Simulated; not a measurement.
# Al2O3 (R-3c):S_O, thermodynamic levels from a 80-atom cell

Charge states of S_O in Al2O3 (R-3c), set against the band edges. Model: a cell of 80 host atoms with 1 O taken out and 1 S put in.

Program: an electronic-structure code. Level of theory: place-levels on PBEsol runs: charge-transition levels and formation energies with image-charge correction and potential alignment at the atomic sites; PAW set soft_1. Results are calculated unless marked as measured.

Experimental background.

For Al2O3, alpha (corundum) (high-purity reference sample), “Multi-petahertz electron interference in Cr:Al2O3 solid-state material” (2018, pmc:5906618) quotes earlier work: band gap (optical band gap of host from absorption) 8.7 eV [literature value quoted for a high-purity sample; optical absorption edge, temperature …].

## Step 1: The starting structure

The cell holds 80 atoms: 32 Al, 47 O and 1 S. Cell: a = 10.278 Å, b = 10.278 Å, c = 10.278 Å, α = 55.3°, β = 55.3°, γ = 55.3°. It derives from Al2O3 (space group R-3c). Nearest the centre at fractional (0.625, 0.278, 0.472): S49 at 0.00 Å, Al2 at 1.86 Å, Al41 at 1.86 Å, Al53 at 1.97 Å, Al54 at 1.97 Å, O16 at 2.53 Å, O80 at 2.53 Å, O58 at 2.62 Å.

Coordinates:

```xyz
80
Lattice="4.7733 2.7559 8.6752 -4.7733 2.7559 8.6752 0.0000 -5.5117 8.6752" Properties=species:S:1:pos:R:3 pbc="T T T"
Al    0.0000    0.0000    8.4317
Al    0.0000    0.0000   11.0876
Al    0.0000    0.0000    1.9253
Al    0.0000    0.0000    4.5811
O     0.9268   -1.3779    5.4220
O     1.6567    0.1137    7.5908
O    -1.6567   -0.1137    5.4220
O     0.7299    1.4916    5.4220
O    -0.7299   -1.4916    7.5908
O    -0.9268    1.3779    7.5908
Al    0.0000   -2.7559   12.7694
Al    0.0000   -2.7559   15.4252
Al    0.0000   -2.7559    6.2629
Al    0.0000   -2.7559    8.9188
O     0.9268   -4.1338    9.7597
O     1.6567   -2.6422   11.9285
O    -1.6567   -2.8696    9.7597
O     0.7299   -1.2642    9.7597
O    -0.7299   -4.2475   11.9285
O    -0.9268   -1.3779   11.9285
Al   -2.3867    1.3779   12.7694
Al   -2.3867    1.3779   15.4252
Al   -2.3867    1.3779    6.2629
Al   -2.3867    1.3779    8.9188
O    -1.4598    0.0000    9.7597
O    -0.7299    1.4916   11.9285
O    -4.0434    1.2642    9.7597
O    -1.6567    2.8696    9.7597
O    -3.1166   -0.1137   11.9285
O    -3.3135    2.7559   11.9285
Al   -2.3867   -1.3779   17.1070
Al   -2.3867   -1.3779   19.7628
Al   -2.3867   -1.3779   10.6005
Al   -2.3867   -1.3779   13.2564
O    -1.4598   -2.7559   14.0973
O    -0.7299   -1.2642   16.2661
O    -4.0434   -1.4916   14.0973
O    -1.6567    0.1137   14.0973
O    -3.1166   -2.8696   16.2661
O    -3.3135    0.0000   16.2661
Al    2.3867    1.3779   12.7694
Al    2.3867    1.3779   15.4252
Al    2.3867    1.3779    6.2629
Al    2.3867    1.3779    8.9188
O     3.3135    0.0000    9.7597
O     4.0434    1.4916   11.9285
O     0.7299    1.2642    9.7597
O     3.1166    2.8696    9.7597
S     1.6567   -0.1137   11.9285
O     1.4598    2.7559   11.9285
Al    2.3867   -1.3779   17.1070
Al    2.3867   -1.3779   19.7628
Al    2.3867   -1.3779   10.6005
Al    2.3867   -1.3779   13.2564
O     3.3135   -2.7559   14.0973
O     4.0434   -1.2642   16.2661
O     0.7299   -1.4916   14.0973
O     3.1166    0.1137   14.0973
O     1.6567   -2.8696   16.2661
O     1.4598    0.0000   16.2661
Al    0.0000    2.7559   17.1070
Al    0.0000    2.7559   19.7628
Al    0.0000    2.7559   10.6005
Al    0.0000    2.7559   13.2564
O     0.9268    1.3779   14.0973
O     1.6567    2.8696   16.2661
O    -1.6567    2.6422   14.0973
O     0.7299    4.2475   14.0973
O    -0.7299    1.2642   16.2661
O    -0.9268    4.1338   16.2661
Al    0.0000    0.0000   21.4446
Al    0.0000    0.0000   24.1004
Al    0.0000    0.0000   14.9382
Al    0.0000    0.0000   17.5940
O     0.9268   -1.3779   18.4349
O     1.6567    0.1137   20.6037
O    -1.6567   -0.1137   18.4349
O     0.7299    1.4916   18.4349
O    -0.7299   -1.4916   20.6037
O    -0.9268    1.3779   20.6037
```

Known beforehand: the electronic dielectric constant, (3.29, 3.29, 3.26), and the static one, (9.66, 9.66, 11.75), from a response run on this crystal (DFPT, PBEsol) at that run's own cell.

The cell's shortest repeat is 9.5 Å.

## Step 2: The runs of each charge state

A transition level is the Fermi level at which two charge states cost the same, so each charge needs its own total energy, at its own relaxed structure.

Random displacements of about 0.05 Å break the site symmetry at the start, so that the relaxation can reach a distorted minimum if there is one. Forces are taken at one point at (¼, ¼, ¼). The cell holds 1 electron more than the neutral one, with a uniform background that keeps it neutral on the whole. The electron count is odd, so at least one spin is unpaired; this run locks the moment at 1 μB.

The sampling was tested on the host first: at the k-points planned (1x1x1 shifted 0.25 0.25 0.25) its energy lies 0.004 eV an atom from the dense-mesh value, under the bound of 0.02 eV set for this test; that bounds the host's error, not the defect's.

One state's input; the others differ in charge, spin, start and seed, and in occupations where the table says so.

Input file qm1_M1.relax/input.yaml:

```yaml
crystal:
  lattice:
    - [2.38665266, 1.37793456, 4.33762254]
    - [-2.38665266, 1.37793456, 4.33762254]
    - [0.0, -2.75586912, 4.33762254]
  atoms:
    - { symbol: Al, position: [0.6479532, 0.6479532, 0.6479532] }
    - { symbol: Al, position: [0.8520468, 0.8520468, 0.8520468] }
    - { symbol: Al, position: [0.1479532, 0.1479532, 0.1479532] }
    - { symbol: Al, position: [0.3520468, 0.3520468, 0.3520468] }
    - { symbol: O, position: [0.44416831, 0.05583169, 0.75] }
    - { symbol: O, position: [0.94416831, 0.25, 0.55583169] }
    - { symbol: O, position: [0.05583169, 0.75, 0.44416831] }
    - { symbol: O, position: [0.75, 0.44416831, 0.05583169] }
    - { symbol: O, position: [0.25, 0.55583169, 0.94416831] }
    - { symbol: O, position: [0.55583169, 0.94416831, 0.25] }
  supercell: [2, 2, 2]
  defects: [{ substitution: { at: 48, symbol: S } }]
total_charge: -1
basis:
  ecutwfc: 420
  xc_grid: 2
hamiltonian:
  xc: pbesol
  pseudopotentials: { kind: paw, paw: { folder: soft_1 }, xc_functional: pbe }
kpoints:
  mp_grid: { grid: [1, 1, 1], shift: [0.25, 0.25, 0.25] }
magnetization:
  spin_polarized: true
  initial_magnetization: 1
  spin_locking: { lock_magnetization: hard }
scf:
  occupations: { method: fixed }
  max_iter: 80
output:
  forces: true
  charged_corrections: { epsilon: [3.29, 3.29, 3.26], static_epsilon: [9.66, 9.66, 11.75] }
relax:
  f_tol: 0.02
  max_steps: 80
  random_displacement: { amplitude: 0.05, seed: 422 }
checkpoint:
  write: "../qm1_M1.relax.run"
  compress: false
  write_wavefunctions: true
  write_every: 100000
```

Run with:

```
> dft run input.yaml --threads 4 --pin off --max-ram 7536MiB --backend cpu --events-out ev --progress --plain --runs-dir out
```

Defect states can disperse in a cell of this size, so the energy is taken again at a 2×2×2 shifted mesh, on the relaxed structure.

The run of this state that the levels use, under PBEsol:

Input file qm1_M1.point/input.yaml:

```yaml
crystal:
  checkpoint: "../qm1_M1.relax.run"
  host: checkpoint
total_charge: -1
basis:
  ecutwfc: 420
  xc_grid: 2
hamiltonian:
  xc: pbesol
  pseudopotentials: { kind: paw, paw: { folder: soft_1 }, xc_functional: pbe }
kpoints:
  mp_grid: { grid: [2, 2, 2], shift: [0.5, 0.5, 0.5] }
magnetization:
  spin_polarized: true
  initial_magnetization: 1
  spin_locking: { lock_magnetization: hard }
scf:
  occupations: { method: fermi_dirac, width: 0.01 }
  max_iter: 80
output:
  forces: true
  eigenvalues: true
  charged_corrections:
    epsilon: [3.29, 3.29, 3.26]
    static_epsilon: [9.66, 9.66, 11.75]
    defect_position: [0.625, 0.277916, 0.472084]
  eigenstates: { localisation: true }
  populations: true
  efg: {}
  band_densities: [{ bands: [v1, v1] }, { bands: [c1, c1] }]
  write_density: true
  write_potential: true
  volumetric_format: npy
checkpoint:
  read: "../qm1_M1.relax.run"
  write: "../qm1_M1.point.run"
  compress: false
  write_wavefunctions: false
  write_every: 100000
```

Relaxations under PBEsol at one point at (¼, ¼, ¼); times on 4 threads of Arm Neoverse V1, shared host:

| charge | moment (μB) | occupations | outcome | steps | largest displacement against the far atoms (Å) | time |
| --- | --- | --- | --- | --- | --- | --- |
| −1 | 1 | fixed | converged | 6 | 0.30 | 1.8 min |
| 0 | 0 | fixed | converged | 5 | 0.29 | 51 s |
| +1 | 1 | fixed | converged | 6 | 0.35 | 2.3 min |

Single points under PBEsol at a 2×2×2 shifted mesh; times on 4 threads of Arm Neoverse V1, shared host:

| charge | moment (μB) | occupations | outcome | time |
| --- | --- | --- | --- | --- |
| −1 | 1 | fermi-dirac | converged | 3 min |
| 0 | 0 | fermi-dirac | converged | 76 s |
| +1 | 1 | fermi-dirac | converged | 2.5 min |

Distances (Å) from S49 to the nearest atoms after relaxation with PBEsol:

| charge | moment (μB) | 1. | 2. | 3. | 4. | 5. | 6. |
| --- | --- | --- | --- | --- | --- | --- | --- |
| −1 | 1 | Al 2.10 | Al 2.10 | Al 2.19 | Al 2.19 | O 2.69 | O 2.69 |
| 0 | 0 | Al 2.09 | Al 2.09 | Al 2.18 | Al 2.18 | O 2.69 | O 2.69 |
| +1 | 1 | Al 2.12 | Al 2.12 | Al 2.27 | Al 2.27 | O 2.68 | O 2.68 |

## Step 3: Placing the levels, PBEsol

A charged cell interacts with its images and the background, and its potential has another zero than the host's. place-levels removes the first by a point-charge model, screened by the static dielectric constant since the ions have relaxed around the charge, and the second by comparing potentials at atoms far from the defect.

The host is a run of the defect-free crystal in the same cutoffs, grids and k-points, so that basis and sampling errors cancel in part in the differences. The host is run in a cell of 10 atoms on a matching mesh. Its band edges are searched through the zone by a band path, so the gap is smaller than, or equal to, that on the mesh. Chemical potentials are energies per atom of O (O2 molecule) and S (S12 rings, Pnnm, not the stable S8 form), run with the same functional and cutoff.

Input file levels.point.yaml:

```yaml
host:
  run: host.point.run
states: [qm1_M1.point.run, q0.point.run, qp1_M1.point.run]
geometry_from:
  qm1_M1.point.run: qm1_M1.relax.run
  q0.point.run: q0.relax.run
  qp1_M1.point.run: qp1_M1.relax.run
  host.point.run: host.relax.run
chemical_potentials:
  O:
    energy: -558.291301
    dataset: <sha256 of the dataset>
  S:
    energy: -884.879195
    dataset: "<sha256 of the dataset>"
epsilon: [3.29, 3.29, 3.26]
static_epsilon: [9.66, 9.66, 11.75]
vertical:
  - { from: qm1_M1.point.run, to: qm1_M1.point_neutral.run }
  - { from: qp1_M1.point.run, to: qp1_M1.point_neutral.run }
```

Run with:

```
> dft place-levels levels.point.yaml -- --threads 4 --pin off --max-ram 7536MiB
```

Numbers of over 12 decimals in the logs are rounded to 6 here.

The log of the run:

```text
[... repeated set-up lines and file paths are left out, and long positions are rounded to six places ...]
(+1/0) 0.914 eV above the valence edge, 5.124 eV under the conduction edge
(0/-1) 6.061 eV above the valence edge (+7.212 eV without the band-filling correction), in the conduction band
formation energy of charge +1: +5.670 eV with the Fermi level at the valence edge
formation energy of charge 0: +6.584 eV with the Fermi level at the valence edge
formation energy of charge -1: +12.645 eV with the Fermi level at the valence edge
vertical -1 to 0: no energy, since no alignment is typed
  the change from vertical[0].from (qm1_M1.point.run) to vertical[0].to (qm1_M1.point_neutral.run): by its potential at epsilon [3.29, 3.29, 3.26] it stands at 0.126 0.868 0.881, with an rms radius of about 6.0 Å (3.2 3.6 3.6 Å across the planes of the cell's [...]
vertical +1 to 0: no energy, since no alignment is typed
  the change from vertical[1].from (qp1_M1.point.run) to vertical[1].to (qp1_M1.point_neutral.run): by its potential at epsilon [3.29, 3.29, 3.26] it stands at 0.625 0.297 0.454, with an rms radius of about 1.6 Å (0.8 1.0 1.0 Å across the planes of the cell's [...]
  edges by pbesol, gap 6.038 eV; the host is sampled to repeats of 19.09 Å
  the defect's cells are sampled to repeats of 19.09 Å, like sampling
  charge +1: -44159.5865 eV with its correction of +0.366 eV, at epsilon [9.66, 9.66, 11.75], aligned at sites: +0.1370 eV, mean over 29 atomic sites at or beyond 4.77 Å from the defect at [0.6250, 0.2779, 0.4721], with +0.000000 for the charge's moments and [...]
  charge 0: +0.000 eV for its dipole among its images, +0.000 omitted
  charge -1: -44136.4506 eV with its correction of -0.026 eV, at epsilon [9.66, 9.66, 11.75], aligned at sites: +0.2553 eV, mean over 29 atomic sites at or beyond 4.77 Å from the defect at [0.6250, 0.2779, 0.4721], with +0.000000 for the charge's moments and [...]
  of states[0] (qm1_M1.point.run): it parts from the run at its places by a charge that spreads by about 3.6 Å along one vector (1.4 Å or more is wide), by its potential at epsilon [3.29, 3.29, 3.26], taken for that of held ions (one typed too small widens [...]
  of vertical[0].from (qm1_M1.point.run): its moments are held at its close (magnetization.spin_locking), by a field of 0.425 eV a Bohr magneton, and its energy and levels are of the state that this holds: a run that lets them go can end lower; [...]
```

It took 0.39 s on 4 threads of Arm Neoverse V1, shared host.

Levels between the charges placed, in eV above the valence top:

|  | gap (eV) | (+1/0) | (0/−1) |
| --- | --- | --- | --- |
| PBEsol | 6.04 | 0.91 | 6.06 |

Corrections by state:

| charge | moment (μB) | image terms and alignment (eV) | band filling (eV) | ε used | over the lowest of its charge, as the program ranks them, band filling apart (eV) |
| --- | --- | --- | --- | --- | --- |
| +1 | 1.0 | 0.366 | - | principal values (9.66, 9.66, 11.75) | 0.000 |
| 0 | 0.0 | 0.000 | - | - | 0.000 |
| −1 | 1.0 | -0.026 | -1.151 | principal values (9.66, 9.66, 11.75) | 0.000 |

The charged structures listed were also run neutral, and place-levels reads from each pair, by the potential or the spins, how wide the charge is by which they differ; that can be the carrier of either run.

| charge | rms radius (Å) | spread where it is widest against the cell (Å) | wide from (Å) | reading |
| --- | --- | --- | --- | --- |
| +1 | 1.6 | 1.01 | 1.36 | narrow |
| −1 | 6.0 | 3.60 | 1.36 | wide |

The neutral runs of these pairs need not share the spin of the lowest neutral state, and very wide values only mean spread over the cell.

From the program's caveats on the states, each cut to its opening words:

- charge −1 (1 μB): it parts from the run at its places by a charge that spreads by about 3.6 Å along one vector (1.4 Å or more is wide), by its potential at epsilon [3.29, 3.29, [...]
- charge −1 (1 μB): a band-filling correction moves a carrier to the host's band edge, which changes its energy by -1.151 eV
- charge −1 (1 μB): its moments are held at its close (magnetization.spin_locking), by a field of 0.425 eV a Bohr magneton, and its energy and levels are of the state that this [...]

Chemical potentials of the elements' reference phases, run alike. Formation energy by charge state (elemental references; gap 6.04 eV):

| charge | at valence top (eV) | at conduction bottom (eV) | correction included (eV) |
| --- | --- | --- | --- |
| +1 | 5.67 | 11.71 | 0.37 |
| 0 | 6.58 | 6.58 | 0.00 |
| −1 | 12.64 | 6.61 | -1.18 |

(Fermi level (eV), lowest formation energy (eV)): (0.00, 5.67), (0.55, 6.22), (1.10, 6.58), (1.65, 6.58), (2.19, 6.58), (2.74, 6.58), (3.30, 6.58), (3.84, 6.58), (4.39, 6.58), (4.94, 6.58), (5.49, 6.58), (6.04, 6.58)

## Step 4: The same at the relaxations' own k-points

The relaxations' own energies give the levels at their sampling, for comparison.

Input file levels.relax_mesh.yaml:

```yaml
host:
  run: host.relax.run
states: [qm1_M1.relax.run, q0.relax.run, qp1_M1.relax.run]
chemical_potentials:
  O:
    energy: -558.291301
    dataset: <sha256 of the dataset>
  S:
    energy: -884.879195
    dataset: "<sha256 of the dataset>"
```

Run with:

```
> dft place-levels levels.relax_mesh.yaml -- --threads 4 --pin off --max-ram 7536MiB
```

The log of the run:

```text
(+1/0) 0.920 eV above the valence edge, 5.117 eV under the conduction edge
[...]
formation energy of charge +1: +5.674 eV with the Fermi level at the valence edge
formation energy of charge 0: +6.594 eV with the Fermi level at the valence edge
formation energy of charge -1: +12.656 eV with the Fermi level at the valence edge
  edges by pbesol, gap 6.036 eV; the host is sampled to repeats of 9.55 Å
[... the lines on each state left out ...]
```

Wall time 0.13 s (4 threads).

Levels between neighbouring charges, in eV above the valence top:

|  | gap (eV) | (+1/0) | (0/−1) |
| --- | --- | --- | --- |
| one point at (¼, ¼, ¼) | 6.04 | 0.92 | 6.06 |
| a 2×2×2 shifted mesh | 6.04 | 0.91 | 6.06 |

Going from one point at (¼, ¼, ¼) to a 2×2×2 shifted mesh moves the levels that carry no band-filling term by up to 0.01 eV and formation energies against the elements by up to 0.01 eV; band-filling terms, which differ between samplings, are in these energies.

## Step 5: What came out

```json
{"gap of the host": "6.04 eV (PBEsol)", "level (plus 1/0)": "0.91 eV above the valence top", "level (0/minus 1)": "6.06 eV above the valence top, past the conduction bottom (7.21 eV above the valence top without the band-filling term)", "lowest of the charges placed, just above the valence top (0.02 eV)": "+1", "lowest of the charges placed, just below the conduction bottom (0.02 eV)": "0", "lowest formation energy at mid-gap of the charges run, elemental references": "6.58 eV"}
```

Of the charges placed (−1, 0 and +1), the lowest changes at 0.91 eV (+1/0) above the valence top, in a gap of 6.04 eV. Charges above +1 were not placed, so these runs say nothing of levels that involve them. States placed: +1 at 1 μB; 0 at 0 μB; −1 at 1 μB. Other spin states or structures, where not listed, weren't placed. The program finds carriers beyond a band edge of the host and adds a band-filling term at charge −1 (-1.15 eV); steps to such a charge show no bound level, and a defect level inside a band would be read the same way. S is taken at its element; compounds, which aren't counted here, bound the chemical potentials and would shift these formation energies. Going from one point at (¼, ¼, ¼) to a 2×2×2 shifted mesh moves the levels that carry no band-filling term by up to 0.01 eV and formation energies against the elements by up to 0.01 eV; band-filling terms, which differ between samplings, are in these energies. Limits: PBEsol makes the gap too small and tends to spread out bound carriers; where a gas molecule sets a chemical potential or the host's formation energy, its binding is uncorrected.

Calculation against experiment:

| quantity | measured | PBEsol |
| --- | --- | --- |
| band gap (least gap of the host; the measured gap is an optical one, which needn't be the least gap) (eV) | 8.7 | 6.04 (-2.66 eV) |

Measured values from pmc:5906618 (2018).

**Verdict.** The band gap is off by -2.66 eV: a clear miss. Local and semilocal functionals usually give gaps below the measured ones. An optical gap can lie under the band gap by the exciton's binding. Zero-point and thermal motion shift the measured gap.

[Logs are printed without paths, hosts, clocks, repeated set-up lines and the standing remarks that a program may print on its own settings, such as how far it seeks lower states.]

[Hosts, paths, dates, database ids (printed as entryN), source tags and the programs' standing remarks are cut or masked in the printed files.]

[Where a table of states has a column of steps, it counts the stored structures, which are thinned; the runs took as many ionic steps or more.]

[A defect's name tells the site on which it was built; relaxed atoms can leave that site.]

[For some hosts the program warned that the k-mesh of the response run may be too coarse for force constants and the static dielectric constant; such warnings are not shown here.]
